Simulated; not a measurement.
# ZnSe (Stilleite): band gap by G0W0 on PBE

Wanted: the fundamental gap of ZnSe (Stilleite) with a many-body correction, and what it costs.

Calculated with an electronic-structure code; PBE, then G0W0 on it, plane waves, PAW.

**Experimental background.**

- Gap 2.695 ± 0.003 eV: excitonic gap from free-exciton PL, not corrected for exciton binding; photoluminescence; 300 K; bulk crystal (Bridgman-grown crystal, polished and etched) (“Alloy Disordering Effects on the Thermal Conductivity and Energy Gap Temperature Dependence of Cd1−xZnxSe Ternary Crystals Grown by the Bridgman Method”, 2023, pmc:10253836).

### 1. Starting point

The structure is cubic, space group F-43m (No. 216). Conventional cell: a = 5.668 Å, b = 5.668 Å, c = 5.668 Å, α = 90.00°, β = 90.00°, γ = 90.00°. Zn has 4 Se at 2.45 Å nearest. Nearest to Se lie 4 Zn at 2.45 Å. Farther neighbours and most contacts between anions are not listed.

The cell and positions come from the Crystallography Open Database and are kept as given unless a step says otherwise. The default PAW set here is soft_2. Its files were made with PBE.

### 2. The PBE band structure

The cheap functional maps the bands first; the places of the edges decide which points the dearer methods must see.

This step: DFT, PBE, plane waves, PAW.

input.yaml

```yaml
crystal:
  lattice:
    - [0.0, 2.8338, 2.8338]
    - [2.8338, 0.0, 2.8338]
    - [2.8338, 2.8338, 0.0]
  atoms:
    - { symbol: Zn, position: [0.0, 0.0, 0.0] }
    - { symbol: Se, position: [0.25, 0.25, 0.25] }
kpoints:
  mp_grid: { grid: [8, 8, 8] }
  band_path:
    path:
      - [[0.0, 0.0, 0.0], [-0.5, -0.5, 0.0], [-0.375, -0.375, 0.25]]
      - [[-0.375, 0.0, 0.375], [0.0, 0.0, 0.0], [0.0, 0.0, 0.5], [-0.5, -0.25, 0.25], [-0.5, -0.5, 0.0]]
    npoints: 10
hamiltonian:
  xc: pbe
scf:
  occupations: { method: fermi_dirac, width: 0.02 }
  n_extra_bands: 4
output:
  eigenvalues: true
  write_density: true
  write_potential: true
  elf: true
  volumetric_format: npy
```

Run with:

```
dft run input.yaml --threads 3 --pin off --max-ram 92160MiB --backend cuda --events-out ev --progress --plain --runs-dir out --devices 1 --max-vram 13GiB
```

Numbers of over 12 decimals in the logs are rounded to 6 here.

What it wrote:

```text
scf.n_extra_bands = 4 over 14 filled bands (N_el = 28.0): the run solves 18 bands
GPUs: using 1 of 1 available (devices: 1).
Engine: dft, x86_64-unknown-linux-gnu
Pseudopotentials: kind: paw
Pseudopotential: Zn, paw, valence charge 12, recommended cutoff 420 eV (normal), Zn.paw
Pseudopotential: Se, paw, valence charge 16, recommended cutoff 420 eV (normal), Se.paw
Functional definition: PBE
  parameter kappa = 0.804
  parameter beta = 0.066725
  exchange = pbe_x(kappa = kappa, mu = beta*pi^2/3)
  correlation = pbe_c(beta = beta)
device memory: the entry about to start is reckoned to put 0.8 GiB on a device that reports 31.0 GiB free (of which the cap on the GPU budget leaves the run 13.0 GiB)
GPU FFT provider: cuFFT
GPU libraries: cuBLAS 13.8.2, cuFFT 12.4.0, cuSOLVER 12.3.4
Crystal: 2 atoms, lattice volume = 45.513 Å³
Basis set: ecut = 420 eV, 893 PW (Γ)
Bands: 18, of which v1, the nominal top of the filled ones, is band 14 counted from 1 (13 counted from 0)
Symmetry: 24 space group operations
Space group: F-43m (ITA 216), of the structure as read, at distance tolerance 3.6e-5 Å
k-points: 29 of 512 (time reversal used)
Non-local potential: Zn, projectors of the file, l = 0: 2, l = 1: 2, l = 2: 3, l = 3: 1
Non-local potential: Se, projectors of the file, l = 0: 2, l = 1: 2, l = 2: 3, l = 3: 1
PAW form: soft (Blöchl's): semilocal exchange-correlation on the pseudo side does not see the compensation charge
PAW one-centre angular grid: Zn, 590 points (default); XC on 64 Gauss nodes
PAW one-centre angular grid: Se, 590 points (default); XC on 64 Gauss nodes
Initial density: superposition of atomic densities (neutral atoms: chi_scale 0, normalization atom), corrected by the library's trained network
Initial wavefunctions: pseudopotential atomic-orbital guess
GPU buffer pool allocated for 19683 grid points (all kernels)
GPU transforms: local potential and band sums: pruned to the plane-wave sphere, on 25×27×27
Functional: x = pbe(κ = 0.804, μ = 0.219515), c = pbe(β = 0.066725)
SCF iter   1: F=—  HF=-8789.526300 eV  |F-HF|=—  |Δ(HF+E_count)|=         —  Δρ=8.03e-4  dr2=4.30e-4  ethr=1.77e-3  ⟨swp⟩=5.7  Hψ=2664  notcnv=0
preconditioner: auto → none  [insulator: Δε(μ)=1.281 eV  Ē_g=11.918 eV  σ=0.020 eV  W_gap=1.00  n_scr=14 (ndim 8)  ℏωp=23.4 eV  f_vac=0.121  D(μ)=0.00/eV (n_scr^D=0)  ε∞_Penn≈4.8]
SCF iter   2: F=—  HF=-8789.526210 eV  |F-HF|=—  |Δ(HF+E_count)|=   9.05e-5  Δρ=3.61e-4  dr2=3.15e-5  ethr=1.53e-6  ⟨swp⟩=2.1  Hψ=1248  notcnv=0
SCF iter   3: F=—  HF=-8789.526286 eV  |F-HF|=—  |Δ(HF+E_count)|=   7.66e-5  Δρ=1.62e-4  dr2=6.42e-6  ethr=1.12e-7  ⟨swp⟩=2.0  Hψ=832  notcnv=0
SCF iter   4: F=—  HF=-8789.526288 eV  |F-HF|=—  |Δ(HF+E_count)|=   1.39e-6  Δρ=7.79e-5  dr2=1.08e-6  ethr=2.29e-8  ⟨swp⟩=2.0  Hψ=754  notcnv=0
SCF iter   5: F=—  HF=-8789.526291 eV  |F-HF|=—  |Δ(HF+E_count)|=   3.54e-6  Δρ=1.52e-5  dr2=1.35e-7  ethr=3.85e-9  ⟨swp⟩=2.0  Hψ=928  notcnv=0
SCF iter   6: F=-8789.526291 eV  HF=-8789.526291 eV  |F-HF|=1.02e-8  |Δ(HF+E_count)|=   5.19e-8  Δρ=4.24e-6  dr2=5.93e-9  ethr=3.57e-10  ⟨swp⟩=4.0  Hψ=1953  notcnv=0
SCF 1 converged in 6 iterations: F = -8789.526291 eV  dr2 = 5.93e-9
  greatest PAW one-centre occupation: 1.000 electrons in one spin orbital (limit 2), on the Se atom at site 1 (counted from 0), in its partial waves of l = 2
device memory: the entry about to start is reckoned to put 1.0 GiB on a device that reports 34.0 GiB free (of which the cap on the GPU budget leaves the run 13.0 GiB)
NSCF: frozen V_eff on 62 k-points, pencils in batches of 32, up to order 80
SCF converged after 6 iterations
Free energy (F): -8789.526291 eV
Harris-Foulkes:  -8789.526291 eV  (|F-HF|=1.02e-8)
Internal energy: -8789.526291 eV  (E = F + TS)
E sigma→0 (E₀):  -8789.526291 eV
Fermi energy:    7.433540 eV
--- Per-component energies (eV) ---
  E_band       = -381.437634
  E_kinetic    = 250.143562
  E_local      = -4390.918575  (includes V_loc(G=0)·N_el)
  E_nonlocal   = 18.351885
  E_hartree    = 2034.686659
  E_xc         = -241.517831
  E_vxc        = -150.310913  (∫ρ·V_xc dr)
  E_paw        = -3739.328257  (= ΣΔE_a)
  E_vpaw       = -178.075847  (= ΣTr[D̂ρ^β])
  E_aug_tail   = -0.000889  (compensation charges beyond the density's cutoff)
  E_ewald      = -2720.942845
  E_smearing   = -0.000000  (= −TS)
  E_closure    = 0.000000  (closes the sum)
  Σ components = -8789.526291   (vs F -8789.526291, Δ=0.00e0)
--- Band table (eV; the first three rows and the last of 29) ---
  k-point 0: bands = [... 10 lower, 0.6112, 6.7785, 6.7785, 6.7785, 8.0666, 12.5892, 12.5892, 12.5892]
  k-point 1: bands = [... 10 lower, 0.6098, 5.4625, 6.6266, 6.6266, 9.0519, 12.5287, 12.8428, 12.8428]
  k-point 2: bands = [... 10 lower, 0.6112, 3.7350, 6.3020, 6.3020, 9.5268, 13.2210, 13.2210, 13.3433]
  k-point 28: bands = [... 10 lower, 0.9106, 2.0961, 4.0184, 4.1172, 12.2611, 12.3314, 13.7486, 14.4919]
```

Elapsed: 6.8 s, on 1 × NVIDIA H100 80GB HBM3 (shared by 6 runs) with 3 threads of AMD EPYC 7R13 (Zen 3), shared host; peak memory 0.91 GiB; 4.1 s of CPU time.

Numbers from this step:

- filled bands: 14
- gap: 1.288 eV
- valence top at: Γ
- conduction bottom at: Γ
- least direct gap: 1.288 eV

The gap is direct, at Γ.

The electronic bands at the labelled points (eV, zero at the top of the highest nominally filled band):

```
    point  band 11  band 12  band 13  band 14  band 15  band 16  band 17  band 18
        Γ    -6.17     0.00     0.00     0.00     1.29     5.81     5.81     5.81
  halfway    -6.14    -2.88    -1.25    -1.25     3.93     4.03     8.03     8.03
        X    -5.99    -4.75    -2.18    -2.18     2.99     3.47    10.73    11.25
  halfway    -5.95    -4.74    -2.56    -2.08     3.26     4.06     9.96    10.51
        U    -5.90    -4.71    -3.08    -1.79     3.59     5.60     9.05     9.27
jump to K    -5.90    -4.71    -3.08    -1.79     3.59     5.60     9.05     9.27
  halfway    -6.15    -3.33    -1.74    -0.50     3.79     5.96     6.66     6.69
        Γ    -6.17     0.00     0.00     0.00     1.29     5.81     5.81     5.81
  halfway    -6.17    -3.04    -0.48    -0.48     2.75     6.44     6.44     6.56
        L    -6.01    -5.23    -0.87    -0.87     2.55     6.39     6.39     8.57
  halfway    -5.96    -4.89    -2.41    -1.46     4.23     5.55     7.41     8.67
        W    -5.87    -4.68    -2.76    -2.66     5.48     5.55     6.97     7.71
  halfway    -5.93    -4.72    -2.48    -2.44     3.88     4.29     9.22     9.30
        X    -5.99    -4.75    -2.18    -2.18     2.99     3.47    10.73    11.25
```

Valence density in the ac plane of a cell with a along [110], b along [-110] and c along [001] of the cube at fractional y = 0.000, with atoms of Zn and Se within 0.2 Å of it. It is the smooth field of the valence electrons, not physical close to the nuclei.

Values in e/Å³, 8 rows by 16 columns, each cell a mean:
```
 9  1  0  1  1  0  1  5  9  1  0  1  1  0  1  5
 0  0  1 11 17  2  0  0  0  0  1 11 17  2  0  0
 0  0  1  7 11  1  0  0  0  0  1  7 11  1  0  0
 0  0  0  0  0  0  0  0  0  0  0  0  0  0  0  0
 0  0  0  0  0  0  0  0  0  0  0  0  0  0  0  0
 0  0  0  0  0  0  0  0  0  0  0  0  0  0  0  0
 0  0  0  0  0  0  0  0  0  0  0  0  0  0  0  0
16  1  0  0  0  0  1  9 16  1  0  0  0  0  1  9
```
Columns run along a (8.0 Å), rows up along c (5.7 Å), edges of the conventional cell, whose origin can differ from the input's. Atoms in or near the plane, at fractional coordinates: Zn at (0.50, 0.00), Zn at (0.00, 0.00), Se at (0.75, 0.75), Se at (0.25, 0.75).

ELF in the ac plane of a cell with a along [110], b along [-110] and c along [001] of the cube at fractional y = 0.000, with atoms of Zn and Se within 0.2 Å of it. It is the smooth field of the valence electrons, not physical close to the nuclei.

Ten even steps from '0' (0.00) to '9' (0.80), each cell a mean:
```
0025888731000258887310
1248999962112489999621
2379857994223798579942
2489624896224896248962
1379856985113798569851
0268999973002689999730
0036888741000368887410
0002455310000024553100
0000111000000001110000
0000000000000000000000
1100000000111000000001
2110000011121100000111
2221000112222210001122
0121111122001211111220
0022454321000224543210
```
Columns run along a (8.0 Å), rows up along c (5.7 Å), edges of the conventional cell, whose origin can differ from the input's. Atoms in or near the plane, at fractional coordinates: Zn at (0.50, 0.00), Zn at (0.00, 0.00), Se at (0.75, 0.75), Se at (0.25, 0.75).

(Part 1 of 2 ends here.)

[Paths, hosts, dates, memory and timing lines, banners, echoed tables and standing remarks are left out of the program output.]

[Logs are printed without paths, hosts, clocks, repeated set-up lines and the standing remarks that a program may print on its own settings, such as how far it seeks lower states.]

[Runs of the session that timed out or met a known fault of the program may be left out.]

[Cells called generated may have been cut or substituted from an entry of the Crystallography Open Database or the Materials Project.]

[Hosts, paths, dates, database ids (printed as entryN), source tags and the programs' standing remarks are cut or masked in the printed files.]
